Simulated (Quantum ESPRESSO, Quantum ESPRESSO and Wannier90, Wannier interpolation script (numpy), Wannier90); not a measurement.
## Strain and the Hall conductivities of Fe

How sensitive is the Hall response of Fe to the lattice?

Method: PBE, plane waves, spinors with spin–orbit coupling; Wannier interpolation, in Quantum ESPRESSO and Wannier90.

Report form: the programs' logs are mostly left out.

The database entry behind the starting cell differs from later determinations by our own check (an axis about 0.7 % long against later determinations), so it need not match the best structure at ambient conditions.

## 1. The structure

The structure is cubic, space group Im-3m (No. 229). Conventional cell: a = 2.886 Å, b = 2.886 Å, c = 2.886 Å, α = 90.00°, β = 90.00°, γ = 90.00°. Nearest to Fe lie 8 Fe at 2.50 Å.

The cell is taken from the Crystallography Open Database. 

## 2. Self-consistent run, Quantum ESPRESSO

Without spin–orbit coupling the anomalous Hall conductivity of a collinear magnet vanishes, so the run uses two-component states. It also sets the energy scale for the windows of the Wannier step. With the coupling on, the direction of the moments lowers the symmetry and decides which components may be finite.

Starting order: parallel moments, majority spin along (0.00, 0.00, 1.00).

File scf.in:

```
&control
  calculation = 'scf', prefix = 'w', outdir = './tmp', pseudo_dir = './pseudo'
/
&system
  ibrav = 0, nat = 1, ntyp = 1
  ecutwfc = 77
  occupations = 'smearing', smearing = 'fd', degauss = 0.003675
  nbnd = 29
  noncolin = .true., lspinorb = .true.
  starting_magnetization(1) = 0.234, angle1(1) = 0.0000, angle2(1) = 0.0000
/
&electrons
  conv_thr = 1e-09, mixing_beta = 0.4, mixing_mode = 'plain', electron_maxstep = 100
/
CELL_PARAMETERS angstrom
 -1.44300000 1.44300000 1.44300000
 1.44300000 -1.44300000 1.44300000
 1.44300000 1.44300000 -1.44300000
ATOMIC_SPECIES
 Fe 1.0 Fe.upf
ATOMIC_POSITIONS crystal
 Fe 0.00000000 0.00000000 0.00000000
K_POINTS automatic
 10 10 10 0 0 0
```

Launch:

```sh
OMP_NUM_THREADS=1 mpirun -n 4 pw.x -nk 4 -in scf.in > scf.out
```

Elapsed: 28 s, on 4 MPI ranks of Arm Neoverse V2, shared host.

Numbers from this step:

- Fermi energy: 17.27 eV
- magnetization: 0, 0, 2.32 μB
- absolute magnetization: 2.5 μB

The run ends ferromagnetic, in the typed pattern.

## 3. Non-self-consistent run

This interface needs every point of a uniform mesh, without symmetry, and many empty states for the outer window.

File nscf.in:

```
&control
  calculation = 'nscf', prefix = 'w', outdir = './tmp', pseudo_dir = './pseudo', verbosity = 'low'
/
&system
  ibrav = 0, nat = 1, ntyp = 1
  ecutwfc = 77
  occupations = 'smearing', smearing = 'fd', degauss = 0.003675
  nbnd = 46
  noncolin = .true., lspinorb = .true.
  starting_magnetization(1) = 0.234, angle1(1) = 0.0000, angle2(1) = 0.0000
  nosym = .true., noinv = .true.
/
&electrons
  conv_thr = 1e-09, mixing_beta = 0.4, mixing_mode = 'plain', electron_maxstep = 100, diago_full_acc = .true.
/
CELL_PARAMETERS angstrom
 -1.44300000 1.44300000 1.44300000
 1.44300000 -1.44300000 1.44300000
 1.44300000 1.44300000 -1.44300000
ATOMIC_SPECIES
 Fe 1.0 Fe.upf
ATOMIC_POSITIONS crystal
 Fe 0.00000000 0.00000000 0.00000000
K_POINTS crystal
343
 0.0000000000 0.0000000000 0.0000000000 0.00291545
 0.0000000000 0.0000000000 0.1428571429 0.00291545
 0.0000000000 0.0000000000 0.2857142857 0.00291545
 ... (the rest of the uniform mesh)
```

Launch:

```sh
OMP_NUM_THREADS=1 mpirun -n 4 pw.x -nk 4 -in nscf.in > nscf.out
```

Wall time 80 s (4 MPI ranks); 5.3 min of CPU time.

## 4. The interface to Wannier90

Overlaps between neighbouring points give spreads and the position operator; the spin matrices serve the spin current.

File pw2wan.in:

```
&inputpp
  outdir = './tmp', prefix = 'w', seedname = 'w'
  write_mmn = .true., write_amn = .true., write_spn = .true., spn_formatted = .true.
/
```

Launch:

```sh
OMP_NUM_THREADS=1 mpirun -n 4 pw2wannier90.x -in pw2wan.in > pw2wannier90.out
```

It took 28 s on 4 MPI ranks.

## 5. Wannier90

The subspace is chosen for smoothness across the zone with the frozen states kept; with no localisation steps the functions are the projections of the trial orbitals on that subspace.

File w.win:

```
num_wann = 18
num_bands = 38
exclude_bands = 1-8
dis_win_max = 67.33
dis_froz_max = 20.27
dis_num_iter = 100
dis_conv_tol = 1e-7
dis_mix_ratio = 0.8
num_iter = 0
conv_tol = 1e-6
conv_window = 4
num_print_cycles = 50
guiding_centres = true
spinors = true
spn_formatted = true
write_u_matrices = true
begin projections
f=0.000000,0.000000,0.000000:s;p;d
end projections
begin unit_cell_cart
ang
 -1.44300000 1.44300000 1.44300000
 1.44300000 -1.44300000 1.44300000
 1.44300000 1.44300000 -1.44300000
end unit_cell_cart
begin atoms_frac
Fe 0.00000000 0.00000000 0.00000000
end atoms_frac
mp_grid = 7 7 7
begin kpoints
 0.0000000000 0.0000000000 0.0000000000
 0.0000000000 0.0000000000 0.1428571429
 0.0000000000 0.0000000000 0.2857142857
 ... (the rest of the uniform mesh)
end kpoints
```

Launch:

```sh
OMP_NUM_THREADS=1 mpirun -n 4 wannier90.x w > wannier90.out
```

This step gave:

```
gauge-invariant spread : 10.09 Å²
diagonal spread        : 6.29e-5 Å²
off-diagonal spread    : 8.292 Å²
total spread           : 18.38 Å²
```

Interpolated by postw90 (geninterp) along a path through the zone, the model misses the run's bands near the Fermi energy by 6.7 meV r.m.s. (53 meV at most).

## 6. Interpolation on dense meshes

Now the model is summed over the zone. Several meshes show the convergence; the finer ones use the symmetry of the state to skip equivalent points.

A script takes Wannier90's subspace and gauge as they are, with no iterations of its own, and reads the exact spin matrices. Pairs of states closer than 0.02 eV are damped in the spin and orbital sums (the key broadening serves the optics alone). Meshes are rounded to multiples of the Wannier mesh, and the results are averaged over the point group, which imposes its zeros and equalities. Vectors are given as (σ_yz, σ_zx, σ_xy). The axis is that of the majority spin, which the programs print as a positive magnetization (up less down electrons); the magnetic moment of electrons points against their spin, so papers that count along it give the other sign.

File berry.in:

```
seed = w
model = wannier90
reduce_mesh = true
fermi_energy = 17.27069
temperature = 300
threads = 4
electrons = 8
moments = 0.000 0.000 2.402
meshes = 49 49 49  105 105 105  154 154 154
outer_window = 8.99 67.33
frozen_window = 8.99 20.27
broadening = 0.1
plane = -0.5 -0.5 -0.0  1 0 0  0 1 0
plane_points = 61
node_window = 0.2
node_mesh = 14
```

Launch:

```sh
python berry.py berry.in
```

Run time: 71 s. Hardware: 4 threads; peak memory 0.49 GiB.

Counting electrons on the dense mesh moves the Fermi energy by -21 meV from the typed one; the mesh and smearing of the self-consistent run and the miss of the model all enter. All sums of the script use the moved value.

The model follows the run's bands within 1.5 eV of the Fermi energy to 6.7 meV r.m.s. and 53 meV at worst, inside the 50 and 400 meV that were set as limits.

On the meshes from coarse to fine the Hall conductivity along the spin axis at 300 K reads -836, -794 and -799 S/cm. The last step changes it by under 1 %, so at the Fermi energy the sum has settled for this model.

On the meshes from coarse to fine the spin Hall component z:xy at 300 K reads 38, 23 and 24 (hbar/e) S/cm. The value is small, and the last step changes it by about 0.9.

T = 300 K, mesh [154, 154, 154]. Anomalous Hall conductivity, xy against shift of the Fermi energy, zero at the neutral filling:

```tsv
shift of the Fermi energy (eV)	anomalous Hall conductivity, xy (S/cm)
-1.50	126
-1.40	284
-1.30	349
-1.20	-653
-1.10	-1042
-1.00	-1652
-0.90	-268
-0.80	461
-0.65	195
-0.55	220
-0.45	-37.8
-0.35	-280
-0.25	-378
-0.15	-549
-0.05	-794
0.00	-799
0.05	-720
0.15	-647
0.25	-486
0.35	-440
0.45	-401
0.55	-376
0.65	-368
0.80	-360
0.90	-355
1.00	-339
1.10	-338
1.20	-338
1.30	-365
1.40	-386
1.50	-399
```

T = 300 K, mesh [154, 154, 154]. Spin Hall conductivity, z:xy against shift of the Fermi energy, zero at the neutral filling:

shift of the Fermi energy (eV), spin Hall conductivity, z:xy ((hbar/e) S/cm) and a bar from the least value:
```
    -1.50       -208 
    -1.35       -159 #
    -1.20       -174 #
    -1.05        222 #############
    -0.95        818 ##############################
    -0.80        202 ############
    -0.65       -129 ##
    -0.50        -24 #####
    -0.35        114 #########
    -0.20        168 ###########
    -0.05         75 ########
     0.00         24 #######
     0.05         20 #######
     0.20        -43 #####
     0.35       -115 ###
     0.50       -105 ###
     0.65       -104 ###
     0.80       -100 ###
     0.95        -84 ####
     1.05        -70 ####
     1.20        -47 #####
     1.35        -27 #####
     1.50         -1 ######
```

## 7. The state with spin–orbit coupling, Quantum ESPRESSO

The cell is changed (axial strain -0.040, counted from the unstrained cell), and the chain is run anew.

Starting order: parallel moments, majority spin along (0.00, 0.00, 1.00).

The cell differs from the one that the last finished run ended in (α 109.5 → 107.9°, β 109.5 → 107.9°, γ 109.5 → 112.7°; other edges change by under 0.2 %).

scf.in: that of step 2 with these lines changed.

```diff
@@ -15,5 +15,5 @@
 CELL_PARAMETERS angstrom
- -1.44300000 1.44300000 1.44300000
- 1.44300000 -1.44300000 1.44300000
- 1.44300000 1.44300000 -1.44300000
+ -1.47275571 1.47275571 1.38528000
+ 1.47275571 -1.47275571 1.38528000
+ 1.47275571 1.47275571 -1.38528000
 ATOMIC_SPECIES
```

Launch:

```sh
OMP_NUM_THREADS=1 mpirun -n 4 pw.x -nk 4 -in scf.in > scf.out
```

It took 26 s on 4 MPI ranks; 1.7 min of CPU time.

This step gave:

```yaml
fermi_energy: 17.32 eV
magnetization: 0, 0, 2.39 μB
absolute_magnetization: 2.56 μB
```

The run ends ferromagnetic, in the typed pattern.

## 8. Wannier90

Wannier90 is run for this member, with no localisation steps.

w.win: that of step 5 with these lines changed.

```diff
@@ -3,4 +3,4 @@
 exclude_bands = 1-8
-dis_win_max = 67.33
-dis_froz_max = 20.27
+dis_win_max = 65.59
+dis_froz_max = 20.32
 dis_num_iter = 100
@@ -21,5 +21,5 @@
 ang
- -1.44300000 1.44300000 1.44300000
- 1.44300000 -1.44300000 1.44300000
- 1.44300000 1.44300000 -1.44300000
+ -1.47275571 1.47275571 1.38528000
+ 1.47275571 -1.47275571 1.38528000
+ 1.47275571 1.47275571 -1.38528000
 end unit_cell_cart
```

Launch:

```sh
OMP_NUM_THREADS=1 mpirun -n 4 wannier90.x w > wannier90.out
```

This step gave:

```yaml
gauge_invariant_spread: 10.33 Å²
diagonal_spread: 1.23e-5 Å²
off_diagonal_spread: 8.546 Å²
total_spread: 18.88 Å²
```

Interpolated by postw90 (geninterp) along a path through the zone, the model misses the run's bands near the Fermi energy by 7.6 meV r.m.s. (64 meV at most).

## 9. Interpolation on dense meshes

The same sums are made on Wannier90's model.

File berry.in:

```
seed = w
model = wannier90
reduce_mesh = true
fermi_energy = 17.32154
temperature = 300
threads = 4
electrons = 8
moments = 0.000 0.000 2.470
meshes = 49 49 49  105 105 105  154 154 154
outer_window = 8.98 65.59
frozen_window = 8.98 20.32
broadening = 0.1
plane = -0.5 -0.5 -0.0  1 0 0  0 1 0
plane_points = 61
node_window = 0.2
node_mesh = 14
```

Launch:

```sh
python berry.py berry.in
```

The job ended after 71 s (4 threads; peak memory 0.49 GiB).

Counting electrons on the dense mesh moves the Fermi energy by -27 meV from the typed one; the mesh and smearing of the self-consistent run and the miss of the model all enter. All sums of the script use the moved value.

The model follows the run's bands within 1.5 eV of the Fermi energy to 7.6 meV r.m.s. and 64 meV at worst, inside the 50 and 400 meV that were set as limits.

On the meshes from coarse to fine the Hall conductivity along the spin axis at 300 K reads -779, -908 and -783 S/cm. The last step changes it by about 16 %, so the sum is not converged.

On the meshes from coarse to fine the spin Hall component z:xy at 300 K reads -73, -61 and -77 (hbar/e) S/cm. The last step changes it by about 21 %, so the sum is not converged.

## 10. The other members

The remaining members follow the same steps, on meshes that follow the cell. Their meshes and the values on the three meshes of the zone sum are listed; a run whose values don't stand shows the reason.

```tsv
run	SCF mesh	Wannier mesh	finest sum	net moment (μB)	Hall value where the run is magnetic, else spin Hall, on the three meshes
axial strain -0.020	10×10×10	7×7×7	154×154×154	2.34	-919, -929, -888
axial strain +0.020	10×10×10	7×7×7	154×154×154	2.34	-713, -662, -658
axial strain +0.040	10×10×10	7×7×7	154×154×154	2.37	-653, -759, -685
```

## 11. The runs together

```tsv
run	Hall conductivity along the spin axis (S/cm)	spin Hall conductivity ((hbar/e) S/cm)	miss along the path near the Fermi energy, r.m.s. (eV)
unstrained	-799	24	0.0067
axial strain -0.040	-783	-77	0.0076
axial strain -0.020	-888	-60	0.0101
axial strain +0.020	-658	112	0.0075
axial strain +0.040	-685	130	0.0075
```

The runs together. Table of anomalous Hall conductivity by shift of the Fermi energy, zero at the neutral filling:

```tsv
shift of the Fermi energy (eV)	unstrained (S/cm)	axial strain -0.040 (S/cm)	axial strain -0.020 (S/cm)	axial strain +0.020 (S/cm)	axial strain +0.040 (S/cm)
-1.50	126	139	101	176	326
-1.35	360	22	182	280	-49.6
-1.20	-653	-1339	-582	-1201	-1531
-1.05	-1258	-1366	-2062	-551	-1048
-0.90	-268	246	1.1	-620	-903
-0.75	516	228	623	284	70.5
-0.60	177	342	508	-331	-473
-0.45	-37.8	400	280	-156	-320
-0.30	-322	-250	-272	-390	-576
-0.15	-549	-617	-671	-499	-738
0.00	-799	-783	-888	-658	-685
0.15	-647	-729	-788	-587	-481
0.30	-469	-527	-446	-541	-656
0.45	-401	-388	-392	-450	-507
0.60	-371	-372	-377	-419	-460
0.75	-362	-378	-382	-422	-488
0.90	-355	-348	-337	-412	-487
1.05	-342	-349	-338	-384	-441
1.20	-338	-366	-347	-372	-419
1.35	-378	-361	-339	-392	-446
1.50	-399	-334	-316	-439	-443
```

## 12. Outcome

| Quantity | Value |
| --- | --- |
| Hall conductivity along the spin axis, unstrained | -799 S/cm |
| Hall conductivity along the spin axis, axial strain -0.040 | -783 S/cm, in doubt |
| Hall conductivity along the spin axis, axial strain -0.020 | -888 S/cm |
| Hall conductivity along the spin axis, axial strain +0.020 | -658 S/cm |
| Hall conductivity along the spin axis, axial strain +0.040 | -685 S/cm, in doubt |

What this shows: The Hall conductivity along the spin axis spans -888 to -658, but some of these values are in doubt, so no trend is shown. In doubt for unstrained: the spin Hall value (on the coarsest mesh the averaging over the point group removed a part that isn't small against it). In doubt for axial strain -0.040: the Hall value (not converged in the mesh) and the spin Hall value (not converged in the mesh; on the coarsest mesh the averaging over the point group removed a part that isn't small against it). In doubt for axial strain -0.020: the spin Hall value (not converged in the mesh; on the coarsest mesh the averaging over the point group removed a part that isn't small against it). In doubt for axial strain +0.020: the spin Hall value (on the coarsest mesh the averaging over the point group removed a part that isn't small against it). In doubt for axial strain +0.040: the Hall value (not converged in the mesh) and the spin Hall value (not converged in the mesh; on the coarsest mesh the averaging over the point group removed a part that isn't small against it). The net moments of the self-consistent runs, an atom, are 2.32 μB (unstrained), 2.39 μB (axial strain -0.040), 2.34 μB (axial strain -0.020), 2.34 μB (axial strain +0.020) and 2.37 μB (axial strain +0.040). The last mesh step of the sums reaches 126 S/cm, and differences under that aren't resolved. Axial strain changes the main axis by the stated share at fixed volume. Only the intrinsic part is computed; wherever there are carriers, scattering adds side-jump and skew parts of either sign. The typed magnetic state was kept.

[Logs and program files are shortened in this print: banners, set-up blocks, solver, clock and traceback lines can be left out without a mark of their own.]

[Logs are printed without paths, hosts, clocks, repeated set-up lines and the standing remarks that a program may print on its own settings, such as how far it seeks lower states.]

[Hosts, paths, dates, database ids (printed as entryN), source tags and the programs' standing remarks are cut or masked in the printed files.]

[Where a cell is said to come from a database of computed structures, the database is the Materials Project.]

[Lattice constants of own cells that a recipe calls measured were typed without a cited source.]

[This study's Quantum ESPRESSO runs used version 7.5.]
